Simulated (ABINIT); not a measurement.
**Iridium (Fm-3m): phonons and their coupling to the electrons**

Aim: phonons of metallic Iridium (Fm-3m) and how strongly they couple to the electrons.

Main program and level: ABINIT 10.8.3; DFT PBE, scalar-relativistic, plane waves, PseudoDojo norm-conserving pseudopotentials.

The database entry behind the starting cell differs from later determinations by our own check (0.1 to 0.3 % short, probably kX units), so it need not match the best structure at ambient conditions.

## Step 1: Starting point

It takes space group Fm-3m (No. 225, cubic). The conventional cell has a = 3.831 Å, b = 3.831 Å, c = 3.831 Å, α = 90.00°, β = 90.00°, γ = 90.00°. Nearest to Ir lie 12 Ir at 2.71 Å.

## Step 2: A probe with smearing

A first run with smearing and empty bands tells whether the crystal has a gap, which decides between fixed occupations and smearing later on.

Input file probe.abi:

```
# ground state
tolvrs 1.0d-08
prtden 1
prtwf 1

# basis, mesh and filling
ecut 30.0
ngkpt 8 8 8
nshiftk 1
shiftk 0.0 0.0 0.0
istwfk *1
occopt 7
tsmear 0.005
nband 15
nstep 100
diemac 9.0
prtebands 0
prtgsr 0

# cell and atoms
acell 3*1.0 Angstrom
rprim 
    0.0 1.9156 1.9156
    1.9156 0.0 1.9156
    1.9156 1.9156 0.0
ntypat 1
znucl 77
natom 1
typat 1
xred 
    0.0 0.0 0.0
pp_dirpath "./pseudo"
pseudos "Ir.upf"
```

Command:

```
OMP_NUM_THREADS=1 mpirun -n 8 abinit probe.abi > probe.log
```

Numbers of over 12 decimals in the logs are rounded to 6 here.

probe.abo, the main output file:

```text
[banners, grids, parts of the stress and lines that vanish by symmetry left out]
- input  file    -> probe.abi
- output file    -> probe.abo
- root for input  files -> probei
[...]
Symmetries : space group Fm -3 m (#225); Bravais cF (face-center cubic)
[...]
mpw =         755          nfft =       19683          nkpt =          29
[...]
== DATASET  1 ==================================================================
[...]
cutoff_energies: {ecut:  30.0, pawecutdg:  -1.0, }
[...]
ETOT  1  -115.10969531605    -1.151E+02 3.332E+00 1.213E+01
 ETOT  2  -115.15420027576    -4.450E-02 1.130E-01 6.950E+00
 ETOT  3  -115.15637520140    -2.175E-03 1.612E-02 2.077E-02
 ETOT  4  -115.15638250803    -7.307E-06 4.867E-03 7.334E-04
 ETOT  5  -115.15638273162    -2.236E-07 5.099E-03 4.380E-07
 ETOT  6  -115.15638273173    -1.106E-10 1.615E-03 4.411E-08
 ETOT  7  -115.15638273174    -1.110E-11 2.816E-03 9.267E-11
 At SCF step    7       vres2   =  9.27E-11 < tolvrs=  1.00E-08 =>converged.
[...]
sigma(1 1)= -3.88849937E-04  sigma(3 2)=  0.00000000E+00
  sigma(2 2)= -3.88849937E-04  sigma(3 1)=  0.00000000E+00
  sigma(3 3)= -3.88849937E-04  sigma(2 1)=  0.00000000E+00
[...]
convergence: {deltae: -1.110E-11, res2:  9.267E-11, residm:  2.816E-03, diffor: null, }
etotal    :  -1.15156383E+02
[...]
sigma(1 1)= -3.88849937E-04  sigma(3 2)=  0.00000000E+00
  sigma(2 2)= -3.88849937E-04  sigma(3 1)=  0.00000000E+00
  sigma(3 3)= -3.88849937E-04  sigma(2 1)=  0.00000000E+00
[...]
- sigma(1 1)= -1.14403601E+01  sigma(3 2)=  0.00000000E+00
- sigma(2 2)= -1.14403601E+01  sigma(3 1)=  0.00000000E+00
- sigma(3 3)= -1.14403601E+01  sigma(2 1)=  0.00000000E+00
[...]
fcart     -0.0000000000E+00 -0.0000000000E+00 -0.0000000000E+00
           strten     -3.8884993725E-04 -3.8884993725E-04 -3.8884993725E-04
================================================================================

[key lines of the parts left out:]
pressure_GPa:   1.1440E+01
```

It took 3.7 s on 8 MPI ranks of AMD EPYC 7B13 (Zen 3), shared host; 27 s of CPU time.

Numbers from this step:

* volume per atom: 14.06 Å³
* pressure: 11.44 GPa
* gap on the k-mesh: 0 eV

No gap opens on this mesh, so smearing is kept; the printed pressure holds the stress of the finite basis too.

## Step 3: Relaxation

The harmonic expansion needs vanishing forces, and a free crystal bears no stress, so cell and atoms are brought to rest. Stress is more sensitive to the basis than forces are: the last 3 Ha under the cutoff are smoothed with ecutsm, and the cutoff is raised above that of the later runs.

Input file relax.abi:

```
# relaxation
ionmov 2
optcell 2
dilatmx 1.08
ntime 40
tolmxf 1.0d-05
tolvrs 1.0d-14
prtwf 0
prtden 0
chksymtnons 0

# basis, mesh and filling
ecut 38.0
ecutsm 3.0
ngkpt 12 12 12
nshiftk 1
shiftk 0.0 0.0 0.0
istwfk *1
occopt 7
tsmear 0.01
nband 15
nstep 100
diemac 1000000.0
prtebands 0
prtgsr 0

# cell and atoms
acell 3*1.0 Angstrom
rprim 
    0.0 1.9156 1.9156
    1.9156 0.0 1.9156
    1.9156 1.9156 0.0
ntypat 1
znucl 77
natom 1
typat 1
xred 
    0.0 0.0 0.0
pp_dirpath "./pseudo"
pseudos "Ir.upf"
```

Command:

```
OMP_NUM_THREADS=1 mpirun -n 8 abinit relax.abi > relax.log
```

relax.abo, the main output file:

```text
[banners, grids, parts of the stress and lines that vanish by symmetry left out]
- input  file    -> relax.abi
- output file    -> relax.abo
- root for input  files -> relaxi
[...]
Symmetries : space group Fm -3 m (#225); Bravais cF (face-center cubic)
[...]
mpw =        1363          nfft =       32768          nkpt =          72
[...]
== DATASET  1 ==================================================================
[...]
cutoff_energies: {ecut:  38.0, pawecutdg:  -1.0, }
[...]
ETOT  1  -115.10019840823    -1.151E+02 8.257E+00 2.227E+01
 ETOT  2  -115.15794722114    -5.775E-02 2.634E-01 1.205E+01
 ETOT  3  -115.16021889508    -2.272E-03 6.983E-02 6.476E-02
 ETOT  4  -115.16023188479    -1.299E-05 1.202E-02 1.724E-03
 ETOT  5  -115.16023220481    -3.200E-07 5.877E-03 3.670E-06
[...]
At SCF step    9       vres2   =  8.16E-16 < tolvrs=  1.00E-14 =>converged.
[...]
sigma(1 1)= -3.60295792E-04  sigma(3 2)=  0.00000000E+00
  sigma(2 2)= -3.60295792E-04  sigma(3 1)=  0.00000000E+00
  sigma(3 3)= -3.60295792E-04  sigma(2 1)=  0.00000000E+00
[...]
convergence: {deltae:  4.974E-12, res2:  8.161E-16, residm:  3.475E-04, diffor: null, }
etotal    :  -1.15160232E+02
[...]
ETOT  1  -115.15206427359    -1.152E+02 9.802E-04 4.712E+01
[...]
At SCF step    8       vres2   =  9.58E-15 < tolvrs=  1.00E-14 =>converged.
[...]
sigma(1 1)=  4.67663766E-05  sigma(3 2)=  0.00000000E+00
  sigma(2 2)=  4.67663766E-05  sigma(3 1)=  0.00000000E+00
  sigma(3 3)=  4.67663766E-05  sigma(2 1)=  0.00000000E+00
[...]
convergence: {deltae: -1.037E-12, res2:  9.583E-15, residm:  5.580E-05, diffor: null, }
etotal    :  -1.15160699E+02
[...]
ETOT  1  -115.16058777637    -1.152E+02 1.200E-04 6.521E-01
[...]
At SCF step    8       vres2   =  1.58E-16 < tolvrs=  1.00E-14 =>converged.
[...]
sigma(1 1)=  2.25186813E-06  sigma(3 2)=  0.00000000E+00
  sigma(2 2)=  2.25186813E-06  sigma(3 1)=  0.00000000E+00
  sigma(3 3)=  2.25186813E-06  sigma(2 1)=  0.00000000E+00
[...]
convergence: {deltae: -3.283E-12, res2:  1.577E-16, residm:  1.002E-05, diffor: null, }
etotal    :  -1.15160708E+02
[...]
ETOT  1  -115.16070807903    -1.152E+02 8.562E-05 1.658E-03
[...]
ETOT  6  -115.16070838568     1.151E-12 1.302E-05 5.497E-14
 ETOT  7  -115.16070838568    -7.390E-13 3.990E-06 6.883E-17
 At SCF step    7       vres2   =  6.88E-17 < tolvrs=  1.00E-14 =>converged.
[...]
sigma(1 1)= -1.56056115E-08  sigma(3 2)=  0.00000000E+00
  sigma(2 2)= -1.56056114E-08  sigma(3 1)=  0.00000000E+00
  sigma(3 3)= -1.56056114E-08  sigma(2 1)=  0.00000000E+00
[...]
convergence: {deltae: -7.390E-13, res2:  6.883E-17, residm:  3.990E-06, diffor: null, }
etotal    :  -1.15160708E+02
[...]
At Broyd/MD step   4, gradients are converged :
[...]
sigma(1 1)= -1.56056115E-08  sigma(3 2)=  0.00000000E+00
  sigma(2 2)= -1.56056114E-08  sigma(3 1)=  0.00000000E+00
  sigma(3 3)= -1.56056114E-08  sigma(2 1)=  0.00000000E+00
[...]
- sigma(1 1)= -4.59132941E-04  sigma(3 2)=  0.00000000E+00
- sigma(2 2)= -4.59132939E-04  sigma(3 1)=  0.00000000E+00
- sigma(3 3)= -4.59132939E-04  sigma(2 1)=  0.00000000E+00
[...]
fcart     -0.0000000000E+00 -0.0000000000E+00 -0.0000000000E+00
           strten     -1.5605611470E-08 -1.5605611414E-08 -1.5605611407E-08
================================================================================

[key lines of the parts left out:]
pressure_GPa:   4.5913E-04
Total energy (etotal) [Ha]= -1.15160708385677E+02
```

Run time: 16 s. Hardware: 8 MPI ranks; 2.1 min of CPU time.

Relaxation path:

| step | energy less that of the first step (eV) | largest force (eV/Å) | volume (Å³) |
| --- | --- | --- | --- |
| 1 | 0.0000 | 0.0000 | 14.06 |
| 2 | -0.0127 | 0.0000 | 14.52 |
| 3 | -0.0130 | 0.0000 | 14.46 |
| 4 | -0.0130 | 0.0000 | 14.46 |

| conventional cell, symmetrised | before | after | change |
| --- | --- | --- | --- |
| a (Å) | 3.831 | 3.867 | +0.9 % |
| b (Å) | 3.831 | 3.867 | +0.9 % |
| c (Å) | 3.831 | 3.867 | +0.9 % |
| volume (Å³/atom) | 14.06 | 14.46 | +2.9 % |

The relaxed structure:

```xyz
1
Lattice="0.0000 1.9337 1.9337 1.9337 0.0000 1.9337 1.9337 1.9337 0.0000" Properties=species:S:1:pos:R:3 pbc="T T T"
Ir    0.0000    0.0000    0.0000
```

Numbers from this step:

```
volume per atom : 14.46 Å³
pressure        : 4.59e-4 GPa
```

The volume changes by +2.9 % in this run and stands +2.9 % from the first cell.

## Step 4: Self-consistent run for the response

The response is built on these wavefunctions, so the potential is converged far more tightly than an energy would need. Smearing stays on, as the first look found no gap above 0.3 eV.

Input file gs.abi:

```
# ground state
tolvrs 1.0d-16
prtden 1
prtwf 1

# basis, mesh and filling
ecut 30.0
ngkpt 12 12 12
nshiftk 1
shiftk 0.0 0.0 0.0
istwfk *1
occopt 7
tsmear 0.01
nband 15
nstep 100
diemac 1000000.0
prtebands 0
prtgsr 0

# cell and atoms
acell 3*1.0 Angstrom
rprim 
    0.0 1.933734599 1.933734599
    1.933734599 0.0 1.933734599
    1.933734599 1.933734599 0.0
ntypat 1
znucl 77
natom 1
typat 1
xred 
    0.0 0.0 0.0
pp_dirpath "./pseudo"
pseudos "Ir.upf"
```

Command:

```
OMP_NUM_THREADS=1 mpirun -n 8 abinit gs.abi > gs.log
```

gs.abo, the main output file:

```text
[banners, grids, parts of the stress and lines that vanish by symmetry left out]
- input  file    -> gs.abi
- output file    -> gs.abo
- root for input  files -> gsi
[...]
Symmetries : space group Fm -3 m (#225); Bravais cF (face-center cubic)
[...]
mpw =         779          nfft =       19683          nkpt =          72
[...]
== DATASET  1 ==================================================================
[...]
cutoff_energies: {ecut:  30.0, pawecutdg:  -1.0, }
[...]
ETOT  1  -115.11459845020    -1.151E+02 4.260E+00 1.359E+01
 ETOT  2  -115.15801255573    -4.341E-02 4.479E-01 7.634E+00
 ETOT  3  -115.16046400560    -2.451E-03 1.398E-02 3.951E-02
 ETOT  4  -115.16047766156    -1.366E-05 9.562E-03 1.012E-03
 ETOT  5  -115.16047797845    -3.169E-07 3.544E-03 6.952E-07
[...]
ETOT  9  -115.16047797861    -1.705E-13 1.765E-04 4.061E-15
 ETOT 10  -115.16047797861    -1.023E-12 1.152E-04 1.846E-18
 At SCF step   10       vres2   =  1.85E-18 < tolvrs=  1.00E-16 =>converged.
[...]
sigma(1 1)=  2.95489304E-05  sigma(3 2)=  0.00000000E+00
  sigma(2 2)=  2.95489304E-05  sigma(3 1)=  0.00000000E+00
  sigma(3 3)=  2.95489304E-05  sigma(2 1)=  0.00000000E+00
[...]
convergence: {deltae: -1.023E-12, res2:  1.846E-18, residm:  1.152E-04, diffor: null, }
etotal    :  -1.15160478E+02
[...]
sigma(1 1)=  2.95489304E-05  sigma(3 2)=  0.00000000E+00
  sigma(2 2)=  2.95489304E-05  sigma(3 1)=  0.00000000E+00
  sigma(3 3)=  2.95489304E-05  sigma(2 1)=  0.00000000E+00
[...]
- sigma(1 1)=  8.69359548E-01  sigma(3 2)=  0.00000000E+00
- sigma(2 2)=  8.69359548E-01  sigma(3 1)=  0.00000000E+00
- sigma(3 3)=  8.69359548E-01  sigma(2 1)=  0.00000000E+00
[...]
fcart     -0.0000000000E+00 -0.0000000000E+00 -0.0000000000E+00
           strten      2.9548930440E-05  2.9548930440E-05  2.9548930440E-05
================================================================================

[key lines of the parts left out:]
pressure_GPa:  -8.6936E-01
```

The job ended after 6.2 s (8 MPI ranks).

Read from the output:

* pressure: -0.8694 GPa

The cell stands at -0.87 GPa: the relaxation ran with a smoothed and higher cutoff, and the difference is a stress of the finite basis.

(Continued in part 2 of 5.)

[Host names and launcher messages were left out of these logs when they were recorded.]

[Logs are printed without paths, hosts, clocks, repeated set-up lines and the standing remarks that a program may print on its own settings, such as how far it seeks lower states.]

[Hosts, paths, dates, database ids (printed as entryN), source tags and the programs' standing remarks are cut or masked in the printed files.]
